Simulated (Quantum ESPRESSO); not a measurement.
# Magnetic state of MnPd from several starts, part 2 of 2

A self-consistent run ends on one state, which hangs on the start. Several orders of MnPd are started in Quantum ESPRESSO and their energies compared.

Quantum ESPRESSO 7.5; PBE; plane waves with GBRV 1.5 PBE potentials, no spin-orbit coupling.

So far, absolute magnetization (μB): step 2 (run 1 (ferro +)) 4.45.

### Step 4. Start 3: antiferro q=(0,0,1/2) +−

The cell is doubled to 4 atoms to hold this order.

pw.in

```
&CONTROL
  calculation = 'scf'
  prefix = 'pwscf'
  outdir = './tmp'
  pseudo_dir = './pseudo'
  disk_io = 'nowf'
/
&SYSTEM
  ibrav = 0
  celldm(1) = 8
  nat = 4
  ntyp = 3
  ecutwfc = 40
  ecutrho = 280
  nbnd = 41
  occupations = 'smearing'
  smearing = 'fd'
  degauss = 0.00367493
  nspin = 2
  starting_magnetization(1) = 0.2333
  starting_magnetization(2) = -0.2333
  starting_magnetization(3) = 0
/
&ELECTRONS
  conv_thr = 8d-09
  electron_maxstep = 150
  mixing_beta = 0.3
/
ATOMIC_SPECIES
Mn1    54.9380 mn_pbe_v1.5.uspp.F.UPF
Mn2    54.9380 mn_pbe_v1.5.uspp.F.UPF
Pd    106.4200 pd_pbe_v1.4.uspp.F.UPF
CELL_PARAMETERS alat
   0.6795927575685    0.0000000000000    0.0000000000000
   0.0000000000000    0.6795927575685    0.0000000000000
   0.0000000000000    0.0000000000000    1.6936670391958
ATOMIC_POSITIONS crystal
Mn1     0.0000000000    0.0000000000    0.0000000000
Mn2     0.0000000000    0.0000000000    0.5000000000
Pd      0.5000000000    0.5000000000    0.2500000000
Pd      0.5000000000    0.5000000000    0.7500000000
K_POINTS automatic
10 10 5 0 0 0
```

Command:

```console
$ OMP_NUM_THREADS=1 mpirun -n 4 pw.x -nk 4 -in pw.in > pw.out
```

What it wrote:

```text
     [... lines left out ...]
Program PWSCF v.7.5 starts
     [... lines left out ...]
     number of atoms/cell      =            4
     [... lines left out ...]
     number of electrons       =        62.00
     number of Kohn-Sham states=           41
     kinetic-energy cutoff     =      40.0000  Ry
     charge density cutoff     =     280.0000  Ry
     scf convergence threshold =      8.0E-09
     [... lines left out ...]
     16 Sym. Ops., with inversion, found
     [... lines left out ...]
     number of k points=    63  Fermi-Dirac smearing, width (Ry)=  0.0037
     [... lines left out ...]
     iteration # 14     ecut=    40.00 Ry     beta= 0.30
     [... lines left out ...]
     Magnetic moment per site  (integrated on atomic sphere of radius R)
     atom   1 (R=0.264)  charge= 13.5429  magn=  3.8910
     atom   2 (R=0.264)  charge= 13.5434  magn= -3.8911
     atom   3 (R=0.264)  charge= 14.3967  magn=  0.0000
     atom   4 (R=0.264)  charge= 14.3967  magn=  0.0000
     [... lines left out ...]
     the Fermi energy is    16.9661 ev
!    total energy              =    -819.87226927 Ry
     estimated scf accuracy    <          2.9E-09 Ry
     smearing contrib. (-TS)   =      -0.00175214 Ry
     [... lines left out ...]
     total magnetization       =     0.00 Bohr mag/cell
     absolute magnetization    =     8.38 Bohr mag/cell
     convergence has been achieved in  14 iterations
```

It took 56 s on 4 MPI ranks of Intel Xeon Platinum 8259CL at 2.50GHz (Skylake/Cascade Lake), shared host; peak memory 0.55 GiB.

Spin moment in the atom's sphere by atom:

| atom | spin moment in the atom's sphere (μB) |
| --- | --- |
| Mn1 | 3.89 |
| Mn2 | -3.89 |
| Pd3 | 0.00 |
| Pd4 | 0.00 |

Numbers from this step:

```
smearing term TS       : 0.02384 eV
magnetization          : 0 μB
absolute magnetization : 8.384 μB
final state            : antiferromagnetic
```

### Step 5. Run 4 (antiferro q=(1/2,1/2,1/2) +−)

The cell is doubled to 4 atoms to hold this order.

Edit pw.in of step 4 so:

```diff
@@ -33,11 +33,11 @@
 CELL_PARAMETERS alat
-   0.6795927575685    0.0000000000000    0.0000000000000
-   0.0000000000000    0.6795927575685    0.0000000000000
-   0.0000000000000    0.0000000000000    1.6936670391958
+   1.3591855151371    0.0000000000000    0.0000000000000
+   0.6795927575685    0.6795927575685    0.0000000000000
+   0.6795927575685    0.0000000000000    0.8468335195979
 ATOMIC_POSITIONS crystal
 Mn1     0.0000000000    0.0000000000    0.0000000000
-Mn2     0.0000000000    0.0000000000    0.5000000000
-Pd      0.5000000000    0.5000000000    0.2500000000
-Pd      0.5000000000    0.5000000000    0.7500000000
+Mn2     0.5000000000    0.0000000000    0.0000000000
+Pd      0.7500000000    0.5000000000    0.5000000000
+Pd      0.2500000000    0.5000000000    0.5000000000
 K_POINTS automatic
-10 10 5 0 0 0
+5 10 10 0 0 0
```

What it wrote:

```text
     [... lines left out ...]
Program PWSCF v.7.5 starts
     [... lines left out ...]
     number of atoms/cell      =            4
     [... lines left out ...]
     number of electrons       =        62.00
     number of Kohn-Sham states=           41
     kinetic-energy cutoff     =      40.0000  Ry
     charge density cutoff     =     280.0000  Ry
     scf convergence threshold =      8.0E-09
     [... lines left out ...]
     16 Sym. Ops., with inversion, found
     [... lines left out ...]
     number of k points=    63  Fermi-Dirac smearing, width (Ry)=  0.0037
     [... lines left out ...]
     iteration # 13     ecut=    40.00 Ry     beta= 0.30
     [... lines left out ...]
     Magnetic moment per site  (integrated on atomic sphere of radius R)
     atom   1 (R=0.264)  charge= 13.5385  magn=  3.8379
     atom   2 (R=0.264)  charge= 13.5385  magn= -3.8379
     atom   3 (R=0.264)  charge= 14.3952  magn=  0.0000
     atom   4 (R=0.264)  charge= 14.3952  magn=  0.0000
     [... lines left out ...]
     the Fermi energy is    16.8441 ev
!    total energy              =    -819.90030323 Ry
     estimated scf accuracy    <          3.0E-09 Ry
     smearing contrib. (-TS)   =      -0.00117326 Ry
     [... lines left out ...]
     total magnetization       =    -0.00 Bohr mag/cell
     absolute magnetization    =     8.16 Bohr mag/cell
     convergence has been achieved in  13 iterations
```

Wall time 70 s (4 MPI ranks); peak memory 0.58 GiB; 4.7 min of CPU time.

Numbers from this step:

```
smearing term TS       : 0.01596 eV
magnetization          : 0 μB
absolute magnetization : 8.164 μB
final state            : antiferromagnetic
largest moment         : 3.838 μB
```

### Step 6. Run 5, typed as antiferro q=(1/2,1/2,0) +−

This order needs a doubled cell of 4 atoms.

Edit pw.in of step 5 so:

```diff
@@ -35,3 +35,3 @@
    0.6795927575685    0.6795927575685    0.0000000000000
-   0.6795927575685    0.0000000000000    0.8468335195979
+   0.0000000000000    0.0000000000000    0.8468335195979
 ATOMIC_POSITIONS crystal
@@ -39,4 +39,4 @@
 Mn2     0.5000000000    0.0000000000    0.0000000000
-Pd      0.7500000000    0.5000000000    0.5000000000
-Pd      0.2500000000    0.5000000000    0.5000000000
+Pd      0.0000000000    0.5000000000    0.5000000000
+Pd      0.5000000000    0.5000000000    0.5000000000
 K_POINTS automatic
```

What it wrote:

```text
     [... lines left out ...]
Program PWSCF v.7.5 starts
     [... lines left out ...]
     number of atoms/cell      =            4
     [... lines left out ...]
     number of electrons       =        62.00
     number of Kohn-Sham states=           41
     kinetic-energy cutoff     =      40.0000  Ry
     charge density cutoff     =     280.0000  Ry
     scf convergence threshold =      8.0E-09
     [... lines left out ...]
     16 Sym. Ops., with inversion, found
     [... lines left out ...]
     number of k points=    72  Fermi-Dirac smearing, width (Ry)=  0.0037
     [... lines left out ...]
     iteration # 13     ecut=    40.00 Ry     beta= 0.30
     [... lines left out ...]
     Magnetic moment per site  (integrated on atomic sphere of radius R)
     atom   1 (R=0.264)  charge= 13.5270  magn=  3.8565
     atom   2 (R=0.264)  charge= 13.5270  magn= -3.8565
     atom   3 (R=0.264)  charge= 14.3920  magn= -0.0000
     atom   4 (R=0.264)  charge= 14.3920  magn=  0.0000
     [... lines left out ...]
     the Fermi energy is    17.3589 ev
!    total energy              =    -819.91497979 Ry
     estimated scf accuracy    <          2.4E-09 Ry
     smearing contrib. (-TS)   =      -0.00048988 Ry
     [... lines left out ...]
     total magnetization       =     0.00 Bohr mag/cell
     absolute magnetization    =     8.25 Bohr mag/cell
     convergence has been achieved in  13 iterations
```

The job ended after 63 s (4 MPI ranks; peak memory 0.58 GiB; 4.2 min of CPU time).

Numbers from this step:

| Property | Result |
| --- | --- |
| smearing term TS | 0.006665 eV |
| magnetization | 0 μB |
| absolute magnetization | 8.246 μB |
| final state | antiferromagnetic |
| largest moment | 3.857 μB |

### Step 7. Run 6 (antiferro q=(0,1/2,1/2) +−)

The cell is doubled to 4 atoms to hold this order.

Edit pw.in of step 6 so:

```diff
@@ -33,11 +33,11 @@
 CELL_PARAMETERS alat
-   1.3591855151371    0.0000000000000    0.0000000000000
-   0.6795927575685    0.6795927575685    0.0000000000000
-   0.0000000000000    0.0000000000000    0.8468335195979
+   0.6795927575685    0.0000000000000    0.0000000000000
+   0.0000000000000    1.3591855151371    0.0000000000000
+   0.0000000000000    0.6795927575685    0.8468335195979
 ATOMIC_POSITIONS crystal
 Mn1     0.0000000000    0.0000000000    0.0000000000
-Mn2     0.5000000000    0.0000000000    0.0000000000
-Pd      0.0000000000    0.5000000000    0.5000000000
+Mn2     0.0000000000    0.5000000000    0.0000000000
+Pd      0.5000000000    0.0000000000    0.5000000000
 Pd      0.5000000000    0.5000000000    0.5000000000
 K_POINTS automatic
-5 10 10 0 0 0
+10 5 10 0 0 0
```

What it wrote:

```text
     [... lines left out ...]
Program PWSCF v.7.5 starts
     [... lines left out ...]
     number of atoms/cell      =            4
     [... lines left out ...]
     number of electrons       =        62.00
     number of Kohn-Sham states=           41
     kinetic-energy cutoff     =      40.0000  Ry
     charge density cutoff     =     280.0000  Ry
     scf convergence threshold =      8.0E-09
     [... lines left out ...]
      8 Sym. Ops., with inversion, found
     [... lines left out ...]
     number of k points=   108  Fermi-Dirac smearing, width (Ry)=  0.0037
     [... lines left out ...]
     iteration # 14     ecut=    40.00 Ry     beta= 0.30
     [... lines left out ...]
     Magnetic moment per site  (integrated on atomic sphere of radius R)
     atom   1 (R=0.264)  charge= 13.5347  magn=  3.8764
     atom   2 (R=0.264)  charge= 13.5346  magn= -3.8764
     atom   3 (R=0.264)  charge= 14.3964  magn= -0.0000
     atom   4 (R=0.264)  charge= 14.3964  magn=  0.0000
     [... lines left out ...]
     the Fermi energy is    17.0150 ev
!    total energy              =    -819.87637070 Ry
     estimated scf accuracy    <          3.5E-09 Ry
     smearing contrib. (-TS)   =      -0.00179863 Ry
     [... lines left out ...]
     total magnetization       =    -0.00 Bohr mag/cell
     absolute magnetization    =     8.31 Bohr mag/cell
     convergence has been achieved in  14 iterations
```

It took 1.7 min on 4 MPI ranks; peak memory 0.65 GiB.

This step gave:

```yaml
smearing_term_ts: 0.02447 eV
magnetization: 0 μB
absolute_magnetization: 8.309 μB
final_state: antiferromagnetic
largest_moment: 3.876 μB
```

### Step 8. Start 7: no spin polarisation

pw.in

```
&CONTROL
  calculation = 'scf'
  prefix = 'pwscf'
  outdir = './tmp'
  pseudo_dir = './pseudo'
  disk_io = 'nowf'
/
&SYSTEM
  ibrav = 0
  celldm(1) = 8
  nat = 2
  ntyp = 2
  ecutwfc = 40
  ecutrho = 280
  nbnd = 23
  occupations = 'smearing'
  smearing = 'fd'
  degauss = 0.00367493
/
&ELECTRONS
  conv_thr = 4d-09
  electron_maxstep = 150
  mixing_beta = 0.3
/
ATOMIC_SPECIES
Mn     54.9380 mn_pbe_v1.5.uspp.F.UPF
Pd    106.4200 pd_pbe_v1.4.uspp.F.UPF
CELL_PARAMETERS alat
   0.6795927575685    0.0000000000000    0.0000000000000
   0.0000000000000    0.6795927575685    0.0000000000000
   0.0000000000000    0.0000000000000    0.8468335195979
ATOMIC_POSITIONS crystal
Mn      0.0000000000    0.0000000000    0.0000000000
Pd      0.5000000000    0.5000000000    0.5000000000
K_POINTS automatic
10 10 10 0 0 0
```

What it wrote:

```text
     [... lines left out ...]
Program PWSCF v.7.5 starts
     [... lines left out ...]
     number of atoms/cell      =            2
     [... lines left out ...]
     number of electrons       =        31.00
     number of Kohn-Sham states=           23
     kinetic-energy cutoff     =      40.0000  Ry
     charge density cutoff     =     280.0000  Ry
     scf convergence threshold =      4.0E-09
     [... lines left out ...]
     16 Sym. Ops., with inversion, found
     [... lines left out ...]
     number of k points=   126  Fermi-Dirac smearing, width (Ry)=  0.0037
     [... lines left out ...]
     iteration # 11     ecut=    40.00 Ry     beta= 0.30
     [... lines left out ...]
     the Fermi energy is    16.4133 ev
!    total energy              =    -409.83828634 Ry
     estimated scf accuracy    <          9.7E-10 Ry
     smearing contrib. (-TS)   =      -0.00378932 Ry
     [... lines left out ...]
     convergence has been achieved in  11 iterations
```

The job ended after 14 s (4 MPI ranks; peak memory 0.33 GiB).

Numbers from this step:

* smearing term TS: 0.05156 eV
* final state: non-magnetic (no spin polarisation)

### Step 9. The states side by side

An order is kept where moments of 0.15 μB or more survive with the typed signs; meshes match where a doubled cell samples the same k points as the first cell.

Orders:

| start | final state | typed order kept | energy over the lowest (meV a seeded atom) | largest site moment (μB) | net moment (μB a cell of the first run) | mesh matched | CPU time (s) |
| --- | --- | --- | --- | --- | --- | --- | --- |
| ferro + | ferromagnetic | yes | 270.2 | 3.892 | 4.347 | yes | 115.4 |
| antiferro q=(0,1/2,0) +- | antiferromagnetic | yes | 149.6 | 3.856 | 0 | yes | 323.1 |
| antiferro q=(0,0,1/2) +- | antiferromagnetic | yes | 290.6 | 3.891 | 0 | yes | 224.3 |
| antiferro q=(1/2,1/2,1/2) +- | antiferromagnetic | yes | 99.84 | 3.838 | 0 | yes | 279.7 |
| antiferro q=(1/2,1/2,0) +- | antiferromagnetic | yes | 0 | 3.857 | 0 | yes | 250.5 |
| antiferro q=(0,1/2,1/2) +- | antiferromagnetic | yes | 262.7 | 3.876 | 0 | yes | 418.7 |
| no spin polarisation | non-magnetic | - | 1622 | 0 | 0 | yes | 53.88 |

### Step 10. Results

| Quantity | Value |
| --- | --- |
| lowest state found | antiferromagnetic (from antiferro q=(1/2,1/2,0) +-) |
| largest site moment | 3.86 μB |
| next state with moments | antiferromagnetic, 99.8 meV a seeded atom higher |
| state without moments | 1622 meV a seeded atom higher |

**Reading.** Forming the moments gains more than four times the spread of the orders, as local moments do. Only these 7 starts were compared; other wavevectors, canted and longer-period orders were not.

[Logs and program files are shortened in this print: banners, set-up blocks, solver, clock and traceback lines can be left out without a mark of their own.]

[Logs are printed without paths, hosts, clocks, repeated set-up lines and the standing remarks that a program may print on its own settings, such as how far it seeks lower states.]

[Hosts, paths, dates, database ids (printed as entryN), source tags and the programs' standing remarks are cut or masked in the printed files.]

[Where a cell is said to come from a database of computed structures, the database is the Materials Project.]
